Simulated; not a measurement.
## How settings change the result for liquid tetramethoxysilane at 280 K (105 atoms)

One fixed geometry of liquid tetramethoxysilane at 280 K (105 atoms) is solved on a ladder of settings. A setting counts as converged where the r.m.s. difference of forces stays under 1 % of the r.m.s. force.

Main program and level: unnamed code; Kohn-Sham DFT, PBE+D3(BJ), PAW (set soft_2), plane waves.

### Step 1. The starting structure

The cell holds 105 atoms: 20 C, 20 O, 5 Si and 60 H. Cell: a = 10.706 Å, b = 10.706 Å, c = 10.706 Å, α = 90.0°, β = 90.0°, γ = 90.0°. 5 tetramethoxysilane placed at random, at 1.03 g/cm³; overlaps pushed apart, then 10 ps at 430 K with MMFF94 bonds, angles, torsions, charges and radii (Halgren, J. Comput. Chem. 17, 490 (1996)) in harmonic and 12-6 forms. Snapshot after 20 ps at 280 K and fixed volume.

Before any run, some limits are plain. The network of contacts between molecules at the start is that of the classical potential that made the cell, and needn't be the one that DFT or experiment would give. The density was typed from a rule of thumb and may lie off the real one at this temperature. The Brillouin zone is sampled at Γ only, in a cell whose shortest periodic width is 11 Å.

### Step 2. Plane-wave single point

This run is the reference for what follows, at a cutoff of 420 eV.

input.yaml

```yaml
crystal:
  lattice:
    - [10.70579, 0.0, 0.0]
    - [0.0, 10.70579, 0.0]
    - [0.0, 0.0, 10.70579]
  atoms:
    - { symbol: C, position: [0.63774, 0.9909, 0.3082] }
    - { symbol: O, position: [0.56559, 0.877, 0.3085] }
    - { symbol: Si, position: [0.60523, 0.7466, 0.23964] }
    - { symbol: O, position: [0.47944, 0.67873, 0.18032] }
    - { symbol: C, position: [0.41679, 0.73864, 0.08355] }
    - { symbol: O, position: [0.70019, 0.78128, 0.12338] }
    - { symbol: C, position: [0.82614, 0.73676, 0.13492] }
    - { symbol: O, position: [0.6657, 0.64921, 0.34353] }
    - { symbol: C, position: [0.56774, 0.5892, 0.41554] }
    - { symbol: H, position: [0.69287, 0.9983, 0.22155] }
    - { symbol: H, position: [0.57191, 0.06979, 0.32539] }
    - { symbol: H, position: [0.70589, 0.99625, 0.38214] }
    - { symbol: H, position: [0.47447, 0.75346, 0.99981] }
    - { symbol: H, position: [0.39303, 0.82875, 0.12131] }
    - { symbol: H, position: [0.3367, 0.68325, 0.05701] }
    - { symbol: H, position: [0.82225, 0.63208, 0.14136] }
    - { symbol: H, position: [0.86683, 0.77165, 0.22266] }
    - { symbol: H, position: [0.87838, 0.76608, 0.05691] }
    - { symbol: H, position: [0.60515, 0.52684, 0.48695] }
    - { symbol: H, position: [0.5079, 0.53016, 0.36236] }
    - { symbol: H, position: [0.52028, 0.67462, 0.46539] }
    - { symbol: C, position: [0.3029, 0.56766, 0.7366] }
    - { symbol: O, position: [0.43431, 0.57274, 0.74744] }
    - { symbol: Si, position: [0.49988, 0.46389, 0.83251] }
    - { symbol: O, position: [0.47038, 0.33083, 0.76801] }
    - { symbol: C, position: [0.56743, 0.29216, 0.6841] }
    - { symbol: O, position: [0.65166, 0.49098, 0.84038] }
    - { symbol: C, position: [0.70268, 0.59733, 0.78102] }
    - { symbol: O, position: [0.43815, 0.46198, 0.97225] }
    - { symbol: C, position: [0.47741, 0.35438, 0.03943] }
    - { symbol: H, position: [0.2597, 0.59295, 0.82619] }
    - { symbol: H, position: [0.27415, 0.6303, 0.66279] }
    - { symbol: H, position: [0.26694, 0.47642, 0.71232] }
    - { symbol: H, position: [0.5932, 0.35583, 0.60863] }
    - { symbol: H, position: [0.64328, 0.27466, 0.74869] }
    - { symbol: H, position: [0.52825, 0.20244, 0.64733] }
    - { symbol: H, position: [0.70907, 0.66781, 0.85136] }
    - { symbol: H, position: [0.79264, 0.57857, 0.7476] }
    - { symbol: H, position: [0.65111, 0.62889, 0.69975] }
    - { symbol: H, position: [0.46772, 0.37374, 0.13864] }
    - { symbol: H, position: [0.41542, 0.27577, 0.01625] }
    - { symbol: H, position: [0.57312, 0.32732, 0.02784] }
    - { symbol: C, position: [0.93526, 0.35288, 0.89181] }
    - { symbol: O, position: [0.99627, 0.27151, 0.97699] }
    - { symbol: Si, position: [0.90288, 0.15992, 0.01961] }
    - { symbol: O, position: [0.82748, 0.09738, 0.89684] }
    - { symbol: C, position: [0.714, 0.0325, 0.91956] }
    - { symbol: O, position: [0.98638, 0.04648, 0.08453] }
    - { symbol: C, position: [0.05865, 0.07372, 0.19557] }
    - { symbol: O, position: [0.80179, 0.21471, 0.1227] }
    - { symbol: C, position: [0.83654, 0.32161, 0.1964] }
    - { symbol: H, position: [0.98597, 0.45022, 0.88731] }
    - { symbol: H, position: [0.94581, 0.31357, 0.80018] }
    - { symbol: H, position: [0.83498, 0.37739, 0.92328] }
    - { symbol: H, position: [0.70339, 0.96438, 0.83728] }
    - { symbol: H, position: [0.72916, 0.98116, 0.00943] }
    - { symbol: H, position: [0.63825, 0.10276, 0.92193] }
    - { symbol: H, position: [0.11974, 0.99666, 0.20778] }
    - { symbol: H, position: [0.11559, 0.15405, 0.1954] }
    - { symbol: H, position: [0.99603, 0.07542, 0.27609] }
    - { symbol: H, position: [0.92643, 0.30822, 0.24149] }
    - { symbol: H, position: [0.83729, 0.40468, 0.14496] }
    - { symbol: H, position: [0.77089, 0.34411, 0.26488] }
    - { symbol: C, position: [0.95753, 0.4615, 0.49121] }
    - { symbol: O, position: [0.05757, 0.37761, 0.46414] }
    - { symbol: Si, position: [0.16847, 0.43681, 0.37525] }
    - { symbol: O, position: [0.10719, 0.48293, 0.24067] }
    - { symbol: C, position: [0.18424, 0.46223, 0.13403] }
    - { symbol: O, position: [0.2478, 0.55329, 0.43912] }
    - { symbol: C, position: [0.2386, 0.67352, 0.37907] }
    - { symbol: O, position: [0.25396, 0.3151, 0.33978] }
    - { symbol: C, position: [0.29842, 0.24718, 0.44876] }
    - { symbol: H, position: [0.00229, 0.53336, 0.55178] }
    - { symbol: H, position: [0.88625, 0.40951, 0.544] }
    - { symbol: H, position: [0.9259, 0.49658, 0.40473] }
    - { symbol: H, position: [0.27106, 0.50794, 0.1429] }
    - { symbol: H, position: [0.19457, 0.36501, 0.11711] }
    - { symbol: H, position: [0.13027, 0.49337, 0.06116] }
    [... 21 atom lines left out ...]
    - { symbol: H, position: [0.97545, 0.77082, 0.82463] }
    - { symbol: H, position: [0.11804, 0.75377, 0.89919] }
    - { symbol: H, position: [0.03224, 0.90007, 0.89137] }
    - { symbol: H, position: [0.981, 0.02134, 0.63483] }
    - { symbol: H, position: [0.09338, 0.06083, 0.51657] }
    - { symbol: H, position: [0.02139, 0.18779, 0.59465] }
kpoints:
  mp_grid: { grid: [1, 1, 1] }
hamiltonian:
  xc: pbe
  dispersion: d3bj
scf:
  occupations: { method: fermi_dirac, width: 0.05 }
output:
  forces: true
  stress: true
  populations: intrinsic
  dos:
    method: { smearing: { sigma: 0.08 } }
    de: 0.1
    projected: { site_lists: { C: [C], H: [H], O: [O], Si: [Si] } }
  eigenvalues: true
  write_density: true
  write_potential: true
  volumetric_format: npy
```

On the command line:

```bash
> dft run input.yaml --threads 4 --pin off --max-ram 8192MiB --backend cpu --events-out ev --progress --plain --runs-dir out
```

Numbers of over 12 decimals in the logs are rounded to 6 here.

The program printed:

```text
Engine: dft, aarch64-unknown-linux-gnu
Pseudopotentials: kind: paw
Pseudopotential: C, paw, valence charge 4, recommended cutoff 420 eV (normal), C.paw
Pseudopotential: O, paw, valence charge 6, recommended cutoff 420 eV (normal), O.paw
Pseudopotential: Si, paw, valence charge 4, recommended cutoff 420 eV (normal), Si.paw
Pseudopotential: H, paw, valence charge 1, recommended cutoff 420 eV (normal), H.paw
[... 5 lines on functional and potentials left out ...]
Crystal: 105 atoms, lattice volume = 1227.033 Å³
Basis set: ecut = 420 eV, 23871 PW (Γ), exchange–correlation on 144×144×144 points (8 copies of the dense FFT grid, shifted against one another)
Bands: 245, of which v1, the nominal top of the filled ones, is band 140 counted from 1 (139 counted from 0)
Symmetry: 1 space group operations
Space group: P1 (ITA 1), of the structure as read, at distance tolerance 1.1e-4 Å
k-points: 1
[... 9 lines on functional and potentials left out ...]
Initial density: superposition of atomic densities (neutral atoms: chi_scale 0, normalization atom), corrected by the library's trained network
Initial wavefunctions: pseudopotential atomic-orbital guess
Functional: x = pbe(κ = 0.804, μ = 0.219515), c = pbe(β = 0.066725)
SCF iter   1: F=—  HF=-20515.651095 eV  |F-HF|=—  |Δ(HF+E_count)|=         —  Δρ=3.84e-3  dr2=2.33e-1  ethr=1.77e-3  ⟨swp⟩=5.0  Hψ=1068  notcnv=0  defer=87
preconditioner: auto → Resta (q_TF=auto, 2.133 Å⁻¹)  ε∞=2.2  [insulator: Δε(μ)=5.326 eV  Ē_g=16.028 eV  σ=0.050 eV  W_gap=1.00  n_scr=202 (ndim 8)  ℏωp=17.7 eV  f_vac=0.295  D(μ)=0.00/eV (n_scr^D=0)  ε∞_Penn≈2.2]
SCF iter   2: F=—  HF=-20515.622265 eV  |F-HF|=—  |Δ(HF+E_count)|=   2.88e-2  Δρ=2.03e-3  dr2=5.77e-2  ethr=8.31e-5  ⟨swp⟩=3.0  Hψ=413  notcnv=0  defer=96
SCF iter   3: F=—  HF=-20515.629372 eV  |F-HF|=—  |Δ(HF+E_count)|=   7.11e-3  Δρ=1.12e-3  dr2=1.63e-2  ethr=2.06e-5  ⟨swp⟩=2.0  Hψ=286  notcnv=0  defer=96
SCF iter   4: F=—  HF=-20515.627668 eV  |F-HF|=—  |Δ(HF+E_count)|=   1.70e-3  Δρ=2.80e-4  dr2=1.47e-3  ethr=5.81e-6  ⟨swp⟩=2.0  Hψ=291  notcnv=0  defer=96
SCF iter   5: F=—  HF=-20515.627573 eV  |F-HF|=—  |Δ(HF+E_count)|=   9.49e-5  Δρ=1.20e-4  dr2=2.01e-4  ethr=5.25e-7  ⟨swp⟩=2.0  Hψ=286  notcnv=0  defer=96
SCF iter   6: F=—  HF=-20515.627495 eV  |F-HF|=—  |Δ(HF+E_count)|=   7.77e-5  Δρ=5.45e-5  dr2=3.11e-5  ethr=7.17e-8  ⟨swp⟩=2.0  Hψ=286  notcnv=0  defer=96
SCF iter   7: F=—  HF=-20515.628626 eV  |F-HF|=—  |Δ(HF+E_count)|=   1.13e-3  Δρ=2.38e-5  dr2=6.20e-6  ethr=1.11e-8  ⟨swp⟩=2.0  Hψ=382  notcnv=0  defer=96
SCF iter   8: F=—  HF=-20515.628623 eV  |F-HF|=—  |Δ(HF+E_count)|=   3.46e-6  Δρ=4.70e-6  dr2=4.37e-7  ethr=2.22e-9  ⟨swp⟩=2.0  Hψ=286  notcnv=0  defer=96
SCF iter   9: F=-20515.628622 eV  HF=-20515.628622 eV  |F-HF|=8.79e-8  |Δ(HF+E_count)|=   4.30e-7  Δρ=2.37e-6  dr2=7.46e-8  ethr=3.57e-11  ⟨swp⟩=22.0  Hψ=2433  notcnv=0
SCF 1 converged in 9 iterations: F = -20515.628622 eV  dr2 = 7.46e-8
  greatest PAW one-centre occupation: 0.864 electrons in one spin orbital (limit 2), on the O atom at site 24 (counted from 0), in its partial waves of l = 0
WARN: The input density's exchange-correlation potential varies sharply where the density is thin. Do not read a vacuum level from v_tot or v_xc, or from such a field of the output density. On a cell that repeats whose density bears no net charge and no dipole along the vacuum's axis use v_es (v_loc + v_h of the components); [...]
SCF converged after 9 iterations
Free energy (F): -20515.628622 eV
Harris-Foulkes:  -20515.628622 eV  (|F-HF|=8.79e-8)
Internal energy: -20515.628622 eV  (E = F + TS)
E sigma→0 (E₀):  -20515.628622 eV
Fermi energy:    0.876319 eV
--- Per-component energies (eV) ---
  E_band       = -2331.739103
  E_kinetic    = 6431.270628
  E_local      = -24319.607928  (includes V_loc(G=0)·N_el)
  E_nonlocal   = 1730.897589
  E_hartree    = 9377.466086
  E_xc         = -3259.086849
  E_vxc        = -4009.780106  (∫ρ·V_xc dr)
  E_paw        = -7758.744155  (= ΣΔE_a)
  E_vpaw       = -919.416087  (= ΣTr[D̂ρ^β])
  E_aug_tail   = -0.034038  (compensation charges beyond the density's cutoff)
  E_ewald      = -2712.905141
  E_disp       = -4.884812  (pairwise vdW)
  E_smearing   = -0.000000  (= −TS)
  E_closure    = 0.000000  (closes the sum)
  Σ components = -20515.628622   (vs F -20515.628622, Δ=0.00e0)
--- Forces (eV/Å), atoms counted from 1 ---
  atom   1  C     -0.64879925     0.03948884    -0.43217875
  atom   2  O      0.06894421     0.58983173     0.20949889
  atom   3  Si    -0.35308938    -0.28956162    -0.40782604
  atom   4  O      1.34230789    -0.75126972     1.14561576
  atom   5  C      0.12801880     0.57665804    -0.56278633
  atom   6  O      0.17545343    -0.10859655     0.31213086
  atom   7  C     -0.99520745    -1.36506627     1.44469570
  atom   8  O     -0.16815644    -0.62559940    -0.60061124
  atom   9  C      0.24319544     2.46403603     1.71373695
  atom  10  H     -0.45797243     0.32832879    -0.03905523
  atom  11  H      0.34531902    -0.35036734    -0.52478133
  atom  12  H      0.39286850    -0.39378479     0.83350921
  atom  13  H      0.10746706    -0.11478506    -0.04269383
  atom  14  H     -0.83301616     0.90989358    -0.28262012
[...]
atom 104  H      0.10214866    -0.01784691     0.51068625
  atom 105  H     -0.21917131    -0.69936127     0.19482847
  max |Σ_I F_I| component: 1.99e-4 eV/Å
--- Stress (GPa, compression-positive) ---
        1.659286      -0.907495      -0.194845
       -0.907494       1.707232      -0.496067
       -0.194844      -0.496067       1.766559
  P = ⅓ Tr σ = 1.7110 GPa (17.110 kbar)
--- Band table (eV) ---
  k-point 0: bands = ["-21.6163", "-21.4432", "-21.4374", "-21.3961", [... 229 levels ...], "9.9359", "9.9826", "10.0431", "10.0625", "10.1033", "10.2045", "10.2714", "10.2956", "10.3527", "10.4104", "10.4314", "10.5349"]
--- intrinsic populations: 105 sites ---
  site symbol       q [e]
     0      C      4.3037
     1      O      6.6548
     2     Si      2.2709
[...]
104      H      0.8197
  spilling = -0.000000 (of n_electrons = 280.000000)
```

Elapsed: 12 s, on 4 threads of Arm Neoverse V2, shared host; peak memory 1.2 GiB.

Reading the cycles: dr2 is the Hartree energy of the density residual (eV), the measure of convergence; HF is the Harris–Foulkes estimate of the energy, which meets the free energy F at convergence.

The program notes that the exchange-correlation potential is rough where the density is thin.

Numbers from this run:

```
free energy                                      : -20515.6286 eV
free energy per atom                             : -195.3869 eV/atom
SCF cycles                                       : 9
pressure                                         : 1.711 GPa
r.m.s. force component                           : 0.7854 eV/Å
longest force                                    : 3.011 eV/Å
Fermi energy                                     : 0.8763 eV
gap (highest filled to lowest empty level) : 5.136 eV
```

The r.m.s. force component of 0.79 eV/Å and the pressure of 1.7 GPa set the scale for the differences below.

### Step 3. Functional revPBE+D3(BJ)

This functional strengthens the gradient correction of exchange, which tends to weaken binding against PBE. Besides, the parameters of the dispersion term change with the functional.

This step: Kohn-Sham DFT, revPBE+D3(BJ), PAW (set soft_2), plane waves.

input.yaml, the sections that differ from step 2:

```yaml
hamiltonian:
  xc: revpbe
  dispersion: d3bj
output:
  forces: true
  stress: true
  populations: true
  dos:
    method: { smearing: { sigma: 0.15 } }
    de: 0.1
    projected: { site_lists: { C: [C], H: [H], O: [O], Si: [Si] } }
  eigenvalues: true
# crystal, kpoints, scf: as in step 2
```

The program printed:

```text
[...]
Crystal: 105 atoms, lattice volume = 1227.033 Å³
Basis set: ecut = 420 eV, 23871 PW (Γ), exchange–correlation on 144×144×144 points (8 copies of the dense FFT grid, shifted against one another)
Bands: 245, of which v1, the nominal top of the filled ones, is band 140 counted from 1 (139 counted from 0)
Symmetry: 1 space group operations
[...]
k-points: 1
[...]
SCF iter   1: F=—  HF=-20582.989992 eV  |F-HF|=—  |Δ(HF+E_count)|=         —  Δρ=5.04e-3  dr2=3.30e-1  ethr=1.77e-3  ⟨swp⟩=5.0  Hψ=1068  notcnv=0  defer=87
[...]
SCF iter   8: F=—  HF=-20582.976010 eV  |F-HF|=—  |Δ(HF+E_count)|=   1.10e-5  Δρ=4.48e-6  dr2=3.26e-7  ethr=1.85e-9  ⟨swp⟩=2.0  Hψ=286  notcnv=0  defer=96
SCF iter   9: F=-20582.976009 eV  HF=-20582.976009 eV  |F-HF|=1.58e-7  |Δ(HF+E_count)|=   1.08e-6  Δρ=2.12e-6  dr2=5.22e-8  ethr=3.57e-11  ⟨swp⟩=17.0  Hψ=1785  notcnv=0
SCF 1 converged in 9 iterations: F = -20582.976009 eV  dr2 = 5.22e-8
[...]
SCF converged after 9 iterations
Free energy (F): -20582.976009 eV
[...]
Internal energy: -20582.976009 eV  (E = F + TS)
E sigma→0 (E₀):  -20582.976009 eV
Fermi energy:    1.046267 eV
[...]
Σ components = -20582.976009   (vs F -20582.976009, Δ=0.00e0)
--- Forces (eV/Å), atoms counted from 1 ---
  atom   1  C     -0.55847785     0.15560007    -0.46944101
  atom   2  O     -0.04812107     0.60999359     0.27028416
  atom   3  Si    -0.35689447    -0.29017284    -0.41353862
  atom   4  O      1.30916309    -0.89270440     1.19068843
[...]
atom 105  H     -0.22029437    -0.73452006     0.20736288
  max |Σ_I F_I| component: 1.24e-4 eV/Å
--- Stress (GPa, compression-positive) ---
        2.092032      -0.931738      -0.183193
       -0.931736       2.111012      -0.540777
       -0.183193      -0.540777       2.174325
  P = ⅓ Tr σ = 2.1258 GPa (21.258 kbar)
--- Band table (eV) ---
[...]
--- Löwdin populations: 105 sites ---
  site symbol       q [e]
     0      C      4.2077
     1      O      6.5824
     2     Si      2.2380
[...]
104      H      0.8048
  spilling = 0.015742 (of n_electrons = 280.000000)
```

Elapsed: 10 s, on 4 threads; peak memory 1.2 GiB; 40 s of CPU time.

Forces differ from the reference by 60 meV/Å r.m.s., 7.6 % of their size; the pressure by +0.41 GPa and the gap by +0.16 eV.

[end of part 1 of 3]

[Logs are printed without paths, hosts, clocks, repeated set-up lines and the standing remarks that a program may print on its own settings, such as how far it seeks lower states.]

[Hosts, paths, dates, database ids (printed as entryN), source tags and the programs' standing remarks are cut or masked in the printed files.]

[The MMFF94 radii named for the starting cell were scaled by 0.96; in molecules described by MMFF94, hydrogen bound to N, O or S took a small fixed 12-6 site in their place.]
